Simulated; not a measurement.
# Li2S (Fm-3m): the host for defect calculations

Aim: the runs on the perfect crystal Li2S (Fm-3m) that a defect calculation needs first.

Calculated with an electronic-structure code; plane-wave PAW DFT, PBE; relaxation of the host's cell and atoms; PAW set soft_1, in the first sound run; inputs show where later runs differ.

This is a report of a sequence of runs, with most program output left out.

## Step 1: Set-up

Symmetry: Fm-3m, No. 225, cubic system. Conventional cell: a = 5.670 Å, b = 5.670 Å, c = 5.670 Å, α = 90.00°, β = 90.00°, γ = 90.00°. Nearest to Li lie 4 S at 2.46 Å. Nearest to S lie 8 Li at 2.46 Å. Farther neighbours and most contacts between anions are not listed.

## Step 2: Host cell relaxation

Lattice and positions are set free, within the symmetry that the program keeps.

Contents of cell/input.yaml:

```yaml
crystal:
  lattice:
    - [0.0, 2.8351678, 2.8351678]
    - [2.8351678, 0.0, 2.8351678]
    - [2.8351678, 2.8351678, 0.0]
  atoms:
    - { symbol: Li, position: [0.75, 0.75, 0.75] }
    - { symbol: Li, position: [0.25, 0.25, 0.25] }
    - { symbol: S, position: [0.0, 0.0, 0.0] }
basis:
  ecutwfc: 420
  xc_grid: 2
hamiltonian:
  xc: pbe
  pseudopotentials: { kind: paw, paw: { folder: soft_1 } }
kpoints:
  mp_grid: { grid: [8, 8, 8] }
scf:
  occupations: { method: fixed }
  max_iter: 100
relax:
  f_tol: 0.005
  max_steps: 60
  cell: {}
output:
  forces: true
  stress: true
checkpoint:
  write: "../cell.run"
  compress: false
  write_wavefunctions: false
  write_every: 100000
```

Command:

```
$ dft run input.yaml --threads 4 --pin off --max-ram 17899MiB --backend cpu --events-out ev --progress --plain --runs-dir out
```

Run time: 0.77 s. Hardware: 4 threads of Intel Xeon Platinum 8488C (Sapphire Rapids), shared host; peak memory 0.36 GiB; 2.2 s of CPU time.

Relaxation path:

```csv
step,energy less that of the first step (eV),largest force component (eV/Å),pressure (GPa),volume (Å³)
1,0.0000,0.0000,0.80,45.58
2,-0.0018,0.0000,0.29,46.12
3,-0.0021,0.0000,0.01,46.44
4*,-0.0021,0.0000,0.01,46.44
```

Relaxation steps marked * repeat the geometry before them on a plane-wave basis chosen anew for their cell, so energy and pressure can jump there.

Forces are held to the 48 operations that the run works with; a distortion that breaks them can't arise in this run.

```csv
"conventional cell, symmetrised",before,after,change
a (Å),5.670,5.706,+0.6 %
b (Å),5.670,5.706,+0.6 %
c (Å),5.670,5.706,+0.6 %
volume (Å³/atom),15.19,15.48,+1.9 %
```

Final coordinates:

```xyz
3
Lattice="0.0000 2.8529 2.8529 2.8529 0.0000 2.8529 2.8529 2.8529 0.0000" Properties=species:S:1:pos:R:3 pbc="T T T"
Li    4.2793    4.2793    4.2793
Li    1.4264    1.4264    1.4264
S     0.0000    0.0000    0.0000
```

Numbers from this step:

```
pressure : 0.007944 GPa
```

The relaxation ends with a pressure of 0.01 GPa.

## Step 3: Defect free supercell relaxed in its symmetry

This cell, the one that will hold the defects, is built from the relaxed host. Symmetry fixes every atom, so this run gives the energy of the symmetric cell at the supercell's k-points, the reference for the test of stability.

This step: plane-wave PAW DFT, PBE; relaxation of the defect-free supercell in its symmetry; PAW set soft_1.

System of this step: Li2S (Fm-3m). The cell holds 48 atoms: 32 Li and 16 S. Cell: a = 9.883 Å, b = 9.883 Å, c = 9.883 Å, α = 109.5°, β = 109.5°, γ = 109.5°.

Contents of pristine.symmetric/input.yaml:

```yaml
crystal:
  lattice:
    - [-5.7057248547, 5.7057248547, 5.7057248547]
    - [5.7057248547, -5.7057248547, 5.7057248547]
    - [5.7057248547, 5.7057248547, -5.7057248547]
  atoms:
    - { symbol: Li, position: [0.0, 0.0, 0.25] }
    - { symbol: Li, position: [0.0, 0.25, 0.0] }
    - { symbol: Li, position: [0.0, 0.5, 0.75] }
    - { symbol: Li, position: [0.0, 0.75, 0.5] }
    - { symbol: Li, position: [0.25, 0.0, 0.0] }
    - { symbol: Li, position: [0.25, 0.25, 0.75] }
    - { symbol: Li, position: [0.25, 0.5, 0.5] }
    - { symbol: Li, position: [0.25, 0.75, 0.25] }
[... 36 atom lines left out ...]
    - { symbol: S, position: [0.75, 0.0, 0.25] }
    - { symbol: S, position: [0.75, 0.25, 0.0] }
    - { symbol: S, position: [0.75, 0.5, 0.75] }
    - { symbol: S, position: [0.75, 0.75, 0.5] }
basis:
  ecutwfc: 420
  xc_grid: 2
hamiltonian:
  xc: pbe
  pseudopotentials: { kind: paw, paw: { folder: soft_1 } }
kpoints:
  mp_grid: { grid: [1, 1, 1] }
scf:
  occupations: { method: fermi_dirac, width: 0.01 }
  max_iter: 100
  lower_state_search: "off"
output:
  forces: true
relax:
  f_tol: 0.015
  max_steps: 60
  escape_saddle: false
checkpoint:
  write: "../pristine.symmetric.run"
  compress: false
  write_wavefunctions: false
  write_every: 100000
```

The job ended after 1.3 s (4 threads; peak memory 0.78 GiB).

The forces vanish from the start, and no atom moves.

## Step 4: Defect free supercell relaxed from displaced atoms

This step: plane-wave PAW DFT, PBE; relaxation of the defect-free supercell from random displacements, a test of the host's stability; PAW set soft_1.

pristine.rattled/input.yaml, as its differences from pristine.symmetric/input.yaml of step 3:

```diff
@@ -70,6 +70,6 @@
   f_tol: 0.015
-  max_steps: 60
-  escape_saddle: false
+  max_steps: 120
+  random_displacement: { amplitude: 0.06, seed: 4443 }
 checkpoint:
-  write: "../pristine.symmetric.run"
+  write: "../pristine.rattled.run"
   compress: false
```

It took 4.8 s on 4 threads; peak memory 0.79 GiB; 17 s of CPU time.

The steps of the relaxation:

```csv
step,energy less that of the first step (eV),largest force component (eV/Å)
1,0.0000,0.3907
2,-0.2612,0.1680
3,-0.3243,0.0060
4,-0.3243,0.0061
```

The relaxation ends 6.8 meV an atom lower than the displaced start, with a largest force component of 0.0061 eV/Å.

## Step 5: Host on a dense mesh

This step: plane-wave PAW DFT, PBE; single point of the defect-free host, a test of the k-point sampling; PAW set soft_1.

System of this step: Li2S (Fm-3m). It takes space group Fm-3m (No. 225, cubic). The conventional cell has a = 5.706 Å, b = 5.706 Å, c = 5.706 Å, α = 90.00°, β = 90.00°, γ = 90.00°. Nearest to Li lie 4 S at 2.47 Å. S has 8 Li at 2.47 Å nearest. Farther neighbours and most contacts between anions are not listed.

Contents of dense/input.yaml:

```yaml
crystal:
  lattice:
    - [0.0, 2.8528624274, 2.8528624274]
    - [2.8528624274, 0.0, 2.8528624274]
    - [2.8528624274, 2.8528624274, 0.0]
  atoms:
    - { symbol: Li, position: [0.75, 0.75, 0.75] }
    - { symbol: Li, position: [0.25, 0.25, 0.25] }
    - { symbol: S, position: [0.0, 0.0, 0.0] }
basis:
  ecutwfc: 420
  xc_grid: 2
hamiltonian:
  xc: pbe
  pseudopotentials: { kind: paw, paw: { folder: soft_1 } }
kpoints:
  mp_grid: { grid: [8, 8, 8] }
scf:
  occupations: { method: fermi_dirac, width: 0.01 }
  max_iter: 100
  lower_state_search: "off"
checkpoint:
  write: "../dense.run"
  compress: false
  write_wavefunctions: false
  write_every: 100000
```

Elapsed: 0.26 s, on 4 threads; peak memory 0.33 GiB.

## Step 6: Defect free supercell at the zone centre

The supercell is run at the zone centre, to see how far that sampling misses the dense mesh.

System of this step: Li2S (Fm-3m). The cell holds 48 atoms: 32 Li and 16 S. Its edges and angles: a = 9.883 Å, b = 9.883 Å, c = 9.883 Å, α = 109.5°, β = 109.5°, γ = 109.5°.

pristine.sampling_gamma/input.yaml, as its differences from pristine.rattled/input.yaml of step 4:

```diff
@@ -66,10 +66,4 @@
   lower_state_search: "off"
-output:
-  forces: true
-relax:
-  f_tol: 0.015
-  max_steps: 120
-  random_displacement: { amplitude: 0.06, seed: 4443 }
 checkpoint:
-  write: "../pristine.rattled.run"
+  write: "../pristine.sampling_gamma.run"
   compress: false
```

The job ended after 1.2 s (4 threads; peak memory 0.77 GiB).

## Step 7: Defect free supercell at the quarter point

The supercell is run at one point off the zone centre, to see how far that sampling misses the dense mesh.

pristine.sampling_quarter/input.yaml, as its differences from pristine.sampling_gamma/input.yaml of step 6:

```diff
@@ -61,3 +61,3 @@
 kpoints:
-  mp_grid: { grid: [1, 1, 1] }
+  mp_grid: { grid: [1, 1, 1], shift: [0.25, 0.25, 0.25] }
 scf:
@@ -67,3 +67,3 @@
 checkpoint:
-  write: "../pristine.sampling_gamma.run"
+  write: "../pristine.sampling_quarter.run"
   compress: false
```

It took 2 s on 4 threads; peak memory 1.1 GiB.

## Step 8: What came out

| Item | Value |
| --- | --- |
| primitive cell vectors, lengths | 4.035, 4.035, 4.035 Å |
| supercell relaxed in its symmetry less the displaced and relaxed one | 0.000 eV |
| energy an atom at the zone centre alone less that on the dense mesh | 0.015 eV |
| energy an atom at one point at (¼, ¼, ¼) less that on the dense mesh | 0.003 eV |

Step 2: The cell grew by 1.9 % in volume. Step 4: The energy fell by 0.324 eV from the randomly displaced start; the atoms end within 0.005 Å of the sites as typed, once the mean shift is taken out. The displaced cell ends within 0.01 eV of the symmetric one relaxed in its symmetry, so no lower structure shows in this supercell. All at zero temperature.

[Logs are printed without paths, hosts, clocks, repeated set-up lines and the standing remarks that a program may print on its own settings, such as how far it seeks lower states.]

[Hosts, paths, dates, database ids (printed as entryN), source tags and the programs' standing remarks are cut or masked in the printed files.]

[Runs of the host that timed out are not shown.]

[For some hosts the program warned that the k-mesh of the response run may be too coarse for force constants and the static dielectric constant; such warnings are not always shown.]
